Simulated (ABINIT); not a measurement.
## Quasiparticle gap of Diamond (Fd-3m, 2 atoms a cell) in ABINIT

How does a plane-wave GW calculation on Diamond (Fd-3m, 2 atoms a cell) run from the first input to the gap?

Calculated with ABINIT 10.8.3; LDA and many-body steps on it, plane waves.

**What was measured.**

- Gap 5.5 eV: band gap, experimental literature value; bulk crystal (quoted in “Fermi level pinning by defects can explain the large reported carbon 1s binding energy variations in diamond”, 2019, arxiv:1902.02958).

- Gap 5.47 eV: experimental band gap used as input; bulk crystal (quoted in “Enhanced Electron Emission Performance and Air‐Surface Stability in ScO‐Terminated Diamond for Thermionic Energy Converters”, 2024, pmc:11600692).

Most raw output is cut from this account.

## Step 1: The starting structure

The structure is cubic, space group Fd-3m (No. 227). The conventional cell has a = 3.567 Å, b = 3.567 Å, c = 3.567 Å, α = 90.00°, β = 90.00°, γ = 90.00°. Nearest to C lie 4 C at 1.54 Å.

Coordinates:

```cif
data_structure
_symmetry_space_group_name_H-M 'P 1'
_symmetry_Int_Tables_number 1
_cell_length_a 2.5221
_cell_length_b 2.5221
_cell_length_c 2.5221
_cell_angle_alpha 60.000
_cell_angle_beta 60.000
_cell_angle_gamma 60.000
_cell_volume 11.34
loop_
_atom_site_label
_atom_site_type_symbol
_atom_site_fract_x
_atom_site_fract_y
_atom_site_fract_z
_atom_site_occupancy
C1 C 0.00000 0.00000 0.00000 1
C2 C 0.25000 0.25000 0.25000 1
```

The cell and positions come from the Crystallography Open Database and are kept as given unless a step says otherwise.

## Step 2: Ground state

This step: ABINIT 10.8.3; DFT, LDA, plane waves, norm-conserving pseudopotentials.

The ground-state density comes first.

run.abi

```
acell 3*1.0 Angstrom
rprim 
  -0.000000000000 1.783370000000 1.783370000000
  1.783370000000 0.000000000000 1.783370000000
  1.783370000000 1.783370000000 0.000000000000
ntypat 1
znucl 6
natom 2
typat 1 1
xred 
  -0.000000000000 0.000000000000 -0.000000000000
  0.250000000000 0.250000000000 0.250000000000
pp_dirpath "pseudos"
pseudos "C.upf"
ecut 37
ngkpt 10 10 10
nshiftk 1
shiftk 0 0 0
kptopt 1
chksymbreak 0
nband 9
occopt 1
tolvrs 1e-10
nstep 60
prtwf 0
optforces 0
optstress 0
indata_prefix "in"
outdata_prefix "out"
tmpdata_prefix "tmp"
```

On the command line:

```sh
OMP_NUM_THREADS=1 mpirun -n 4 abinit run.abi > log
```

Run time: 2.9 s. Hardware: 4 MPI ranks of Intel Xeon Platinum 8488C (Sapphire Rapids), shared host; peak memory 0.07 GiB; 11 s of CPU time.

This step gave:

| Property | Result |
| --- | --- |
| total energy | -328.2734 eV |
| gap | 4.179 eV |
| k of the valence top | 0, 0, 0 |
| k of the conduction bottom | 0.4, 0.4, 0 |
| least direct gap | 5.561 eV |

The gap is indirect, with the least direct gap 1.38 eV higher.

## Step 3: Bands along the symmetry lines

The cheap functional maps the bands first; the places of the edges decide which points the dearer methods must see.

run.abi

```
acell 3*1.0 Angstrom
rprim 
  -0.000000000000 1.783370000000 1.783370000000
  1.783370000000 0.000000000000 1.783370000000
  1.783370000000 1.783370000000 0.000000000000
ntypat 1
znucl 6
natom 2
typat 1 1
xred 
  -0.000000000000 0.000000000000 -0.000000000000
  0.250000000000 0.250000000000 0.250000000000
pp_dirpath "pseudos"
pseudos "C.upf"
ecut 37
iscf -2
irdden 1
kptopt 0
nkpt 50
kpt 
  0.00000000 0.00000000 0.00000000
  0.06250000 0.00000000 0.06250000
  0.12500000 0.00000000 0.12500000
  0.18750000 0.00000000 0.18750000
  0.25000000 0.00000000 0.25000000
  0.31250000 0.00000000 0.31250000
  0.37500000 0.00000000 0.37500000
  0.43750000 0.00000000 0.43750000
  0.50000000 0.00000000 0.50000000
  0.51562500 0.03125000 0.51562500
  0.53125000 0.06250000 0.53125000
  0.54687500 0.09375000 0.54687500
  0.56250000 0.12500000 0.56250000
  0.57812500 0.15625000 0.57812500
  0.59375000 0.18750000 0.59375000
  0.60937500 0.21875000 0.60937500
  0.62500000 0.25000000 0.62500000
  0.37500000 0.37500000 0.75000000
  0.32812500 0.32812500 0.65625000
  0.28125000 0.28125000 0.56250000
  0.23437500 0.23437500 0.46875000
  0.18750000 0.18750000 0.37500000
  0.14062500 0.14062500 0.28125000
  0.09375000 0.09375000 0.18750000
  0.04687500 0.04687500 0.09375000
  0.00000000 0.00000000 0.00000000
  0.06250000 0.06250000 0.06250000
  0.12500000 0.12500000 0.12500000
  0.18750000 0.18750000 0.18750000
  0.25000000 0.25000000 0.25000000
  0.31250000 0.31250000 0.31250000
  0.37500000 0.37500000 0.37500000
  0.43750000 0.43750000 0.43750000
  0.50000000 0.50000000 0.50000000
  0.50000000 0.46875000 0.53125000
  0.50000000 0.43750000 0.56250000
  0.50000000 0.40625000 0.59375000
  0.50000000 0.37500000 0.62500000
  0.50000000 0.34375000 0.65625000
  0.50000000 0.31250000 0.68750000
  0.50000000 0.28125000 0.71875000
  0.50000000 0.25000000 0.75000000
  0.50000000 0.21875000 0.71875000
  0.50000000 0.18750000 0.68750000
  0.50000000 0.15625000 0.65625000
  0.50000000 0.12500000 0.62500000
  0.50000000 0.09375000 0.59375000
  0.50000000 0.06250000 0.56250000
  0.50000000 0.03125000 0.53125000
  0.50000000 0.00000000 0.50000000
istwfk *1
nband 11
nbdbuf 2
tolwfr 1e-08
nstep 40
prtwf 0
prtvol 0
indata_prefix "in"
outdata_prefix "out"
tmpdata_prefix "tmp"
```

Run time: 2.4 s. Hardware: 4 MPI ranks; peak memory 0.07 GiB.

This step gave:

```
gap                        : 4.142 eV
k of the valence top       : 0, 0, 0
k of the conduction bottom : 0.375, 0, 0.375
least direct gap           : 5.561 eV
```

The gap is 4.142 eV, −0.036 eV from the run before at this level.

Electronic bands along the path, in eV, zero at the top of the highest filled band; v1 is the highest filled band, c1 the lowest empty one:

```csv
point,v4,v3,v2,v1,c1,c2,c3,c4
Γ,-21.35,0.00,0.00,0.00,5.56,5.56,5.56,13.52
halfway,-19.07,-4.41,-4.13,-4.13,4.44,10.24,11.51,11.51
X,-12.64,-12.64,-6.32,-6.32,4.76,4.76,16.62,16.62
halfway,-12.54,-12.38,-7.60,-6.08,4.99,6.65,15.95,16.29
U,-12.79,-11.61,-9.38,-5.38,5.67,10.70,14.24,15.52
jump to K,-12.79,-11.61,-9.38,-5.38,5.67,10.70,14.24,15.52
halfway,-18.79,-6.44,-5.57,-1.75,8.11,8.65,10.02,13.63
Γ,-21.35,0.00,0.00,0.00,5.56,5.56,5.56,13.52
halfway,-19.63,-6.55,-1.75,-1.75,7.75,7.75,8.22,14.56
L,-15.51,-13.39,-2.81,-2.81,8.43,8.43,9.04,15.40
halfway,-14.50,-12.36,-6.28,-4.71,8.22,9.49,13.04,14.72
W,-11.80,-11.80,-8.38,-8.38,10.50,10.50,12.35,12.35
halfway,-12.28,-12.28,-7.34,-7.34,6.85,6.85,15.43,15.43
X,-12.64,-12.64,-6.32,-6.32,4.76,4.76,16.62,16.62
```

## Step 4: Empty states on the mesh, 6×6×6 mesh, 41 bands

The sums over transitions need many empty states on a uniform mesh; this step solves for them.

run.abi

```
acell 3*1.0 Angstrom
rprim 
  -0.000000000000 1.783370000000 1.783370000000
  1.783370000000 0.000000000000 1.783370000000
  1.783370000000 1.783370000000 0.000000000000
ntypat 1
znucl 6
natom 2
typat 1 1
xred 
  -0.000000000000 0.000000000000 -0.000000000000
  0.250000000000 0.250000000000 0.250000000000
pp_dirpath "pseudos"
pseudos "C.upf"
ecut 37
ngkpt 6 6 6
nshiftk 1
shiftk 0 0 0
kptopt 1
chksymbreak 0
irdden 1
istwfk *1
nband 41
prtvol 0
optdriver 6
gwr_task "HDIAGO"
paral_kgb 0
occopt 1
indata_prefix "in"
outdata_prefix "out"
tmpdata_prefix "tmp"
```

Wall time 3.1 s (4 MPI ranks); peak memory 0.39 GiB; 12 s of CPU time.

This step gave:

| Item | Value |
| --- | --- |
| gap | 4.162 eV |
| k of the valence top | 0, 0, 0 |
| k of the conduction bottom | 0.3333, 0.3333, 0 |
| least direct gap | 5.561 eV |
| k points computed | 16 |
| lowest point of the top converged band, above the valence top | 87.6755 eV |

On this mesh the gap is 4.162 eV.

## Step 5: Screening, 6×6×6 mesh, 33 bands, screening to 130.6 eV

The RPA dielectric matrix is built and inverted for each q.

This step: RPA screening on LDA, plane waves, norm-conserving pseudopotentials.

Changes to run.abi since step 4:

```diff
@@ -20,10 +20,11 @@
 chksymbreak 0
-irdden 1
 istwfk *1
-nband 41
-prtvol 0
-optdriver 6
-gwr_task "HDIAGO"
-paral_kgb 0
 occopt 1
+irdwfk 1
+optdriver 3
+nband 33
+ecuteps 4.8
+inclvkb 2
+awtr 1
+symchi 1
 indata_prefix "in"
```

Elapsed: 4.1 s, on 4 MPI ranks; peak memory 0.39 GiB.

This step gave:

```yaml
eps_infinity_with_local_fields_on_this_mesh_along_the_program_s_q_direction: 5.847
the_same_without_local_fields: 6.223
plasma_frequency: 31.18 eV
plane_waves_in_the_screening_matrix: 51
```

Local fields lower ε∞ by 6 %. On a Γ-centred mesh this coarse the value itself is usually too large, while a short band sum pulls it down.

## Step 6: Self-energy, 6×6×6 mesh, 33 bands, screening to 130.6 eV

The self-energy is evaluated for the states that the input lists, and the levels follow from it, in one-shot runs by the linearised quasiparticle equation.

This step: G0W0 on LDA, plane waves, norm-conserving pseudopotentials.

Changes to run.abi since step 5:

```diff
@@ -23,8 +23,17 @@
 irdwfk 1
-optdriver 3
+optdriver 4
 nband 33
+gwcalctyp 0
+ecutsigx 37
+symsigma 1
+nkptgw 2
+kptgw 
+  0.0000000000 0.0000000000 0.0000000000
+  0.3333333333 0.3333333333 0.0000000000
+bdgw 
+  2 7
+  3 6
 ecuteps 4.8
-inclvkb 2
-awtr 1
-symchi 1
+irdscr 1
+ppmodel 1
 indata_prefix "in"
```

Wall time 2 s (4 MPI ranks); peak memory 0.13 GiB; 7.4 s of CPU time.

This step gave:

```yaml
g0w0_gap_on_the_points_computed: 5.519 eV
starting_gap_on_the_mesh: 4.162 eV
k_of_the_valence_top: 0, 0, 0
k_of_the_conduction_bottom: 0.3333, 0.3333, 0
z_at_the_valence_top: 0.832
z_at_the_conduction_bottom: 0.841
least_direct_g0w0_gap_on_the_computed_points: 7.289 eV
```

The gap on the mesh goes from 4.16 eV to 5.52 eV, a correction of +1.36 eV.

Limits: finite bands, cutoff and mesh; coarse k mesh. v1 is the top filled band, c1 the lowest empty one. Levels before and after the correction, in eV, zero at the valence-band top of each column:

```csv
,conduction bottom,valence top
Kohn-Sham,4.16,0.00
G0W0,5.52,0.00
```

```csv
,level,energy (eV)
Kohn-Sham,Γ v3-v1,0.000
Kohn-Sham,Γ c1-c3,5.561
Kohn-Sham,(0.333 0.333 0) v2-v1,-5.327
Kohn-Sham,(0.333 0.333 0) c1,4.162
Kohn-Sham,(0.333 0.333 0) c2,7.721
G0W0,Γ v3-v1,0.000
G0W0,Γ c1-c3,7.289
G0W0,(0.333 0.333 0) v2-v1,-5.684
G0W0,(0.333 0.333 0) c1,5.519
G0W0,(0.333 0.333 0) c2,9.143
```

## Step 7: Where the time went

Times are wall times on 4 MPI ranks of Intel Xeon Platinum 8488C (Sapphire Rapids), shared host, good to a factor of about two.

```csv
step,time,share,memory (GiB)
ground state,2.9 s,20 %,0.07
bands along the symmetry lines,2.4 s,16 %,0.07
empty states on the mesh,3.1 s,21 %,0.39
screening,4.1 s,28 %,0.39
self-energy,2 s,14 %,0.13
```

## Step 8: Results

```yaml
lda_gap: 4.14 eV, indirect
g0w0_gap_on_the_mesh: 5.52 eV
gw_settings: 6×6×6 mesh, 33 bands, screening to 130.6 eV, Godby-Needs plasmon pole
known_limits: not at the basis limit; coarse k mesh
```

In words: G0W0 moves the gap on the mesh from 4.16 eV to 5.52 eV (+1.36 eV), with Z of 0.83 and 0.84 at the edges. Local fields lower the RPA ε∞ on this mesh from 6.22 to 5.85; a Γ-centred mesh this coarse tends to raise both, most where the direct gap is narrow, while a short band sum lowers them. Only 2 of the mesh's irreducible points were corrected, so a valley elsewhere could overtake. Against experiment, by G0W0@LDA: the gap of 5.50 eV lies −0.001 eV from the measured 5.5 eV (kind not stated, quoted 2019); the gap of 5.50 eV lies +0.03 eV from the measured 5.47 eV (kind not stated, quoted 2024). The calculation has static nuclei and no excitons; a measured gap holds zero-point and thermal motion, which mostly lowers it. Bands and cutoff are finite, so the gap is not at the basis limit. The miss can reach some tenths of an eV and take either sign; the mesh is an error of its own. In the G0W0 run levels were corrected at 2 k points alone, so a gap called «on the mesh» is the least over those, and an edge elsewhere would be missed. The 6×6×6 mesh is coarse for this cell, which bears on the long-range parts of exchange and screening.

[Paths, hosts, dates, memory and timing lines, banners, echoed tables and standing remarks are left out of the program output.]

[Logs are printed without paths, hosts, clocks, repeated set-up lines and the standing remarks that a program may print on its own settings, such as how far it seeks lower states.]

[Runs of the session that timed out or met a known fault of the program may be left out.]

[Hosts, paths, dates, database ids (printed as entryN), source tags and the programs' standing remarks are cut or masked in the printed files.]

[G0W0 gaps are taken among the corrected bands and points alone; a level outside them can change the order at an edge.]

[Where the unnamed code stands beside ABINIT at settings called matched, ABINIT's density can come from a denser mesh and the files from another edition; pairs whose starting gaps differed by over 0.03 eV were left out, so agreement reads better than it is.]
